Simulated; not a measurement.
Computed results, one entry a study.

```xyz
5
Lattice="5.593 0.000 0.000 0.000 5.593 0.000 0.000 0.000 5.593" Properties=species:S:1:pos:R:3 pbc="T T T" subject="How Sr3SiS (model structure) absorbs and reflects light" method="DFT, PBE, plane-wave PAW, default files, scalar-relativistic, independent-particle optical response without local fields (and 2 further levels or steps)" program="unnamed code" settings_of_one_run="response mesh 6×6×6, line width 0.2 eV, carrier damping 0.1 eV, cutoff 420 eV, Fermi-Dirac occupations, smearing width 0.05 eV, geometry relaxed" cost="3 runs, 52 s in all on 4 threads of Arm Neoverse V1, shared host (the runs of this entry)" notes="The structure was built from a prototype and need not be the compound’s stable phase. The program’s warnings: optics on partly filled bands. Bands touch or overlap by little at this level, so the carriers are few and their weight hangs on smearing, mesh and functional. The Fermi-Dirac width of 0.05 eV acts as an electron temperature of 580 K in the carriers’ term. In the base run ε includes the program’s bounded estimate of what the bands above those summed add. Along x the bare Drude plasma energy is 0.3 eV; Re ε first rises through zero at 4.25 eV, higher, since interband strength adds to the carriers’. Im ε is 3.0 there, so the loss peak at that energy is weak. The cell grew by 26 % in the relaxation, which can come from the guessed start or, where layers or molecules are weakly bound, from the missing dispersion term; a larger cell lowers ε." gap_on_the_path="0 eV" main_peak_of_the_optical_conductivity_above_1_ev_first_axis="2.22 eV" drude_plasma_energy_first_axis="0.298 eV" centre_of_weight_of_the_strongest_loss_peak_in_the_window_first_axis="11.1 eV"
Sr    2.797    2.797    0.000
Sr    2.797    0.000    2.797
Sr    0.000    2.797    2.797
S     2.797    2.797    2.797
Si    0.000    0.000    0.000
```

[Logs are printed without paths, hosts, clocks, repeated set-up lines and the standing remarks that a program may print on its own settings, such as how far it seeks lower states.]

[Hosts, paths, dates, database ids (printed as entryN), source tags and the programs' standing remarks are cut or masked in the printed files.]
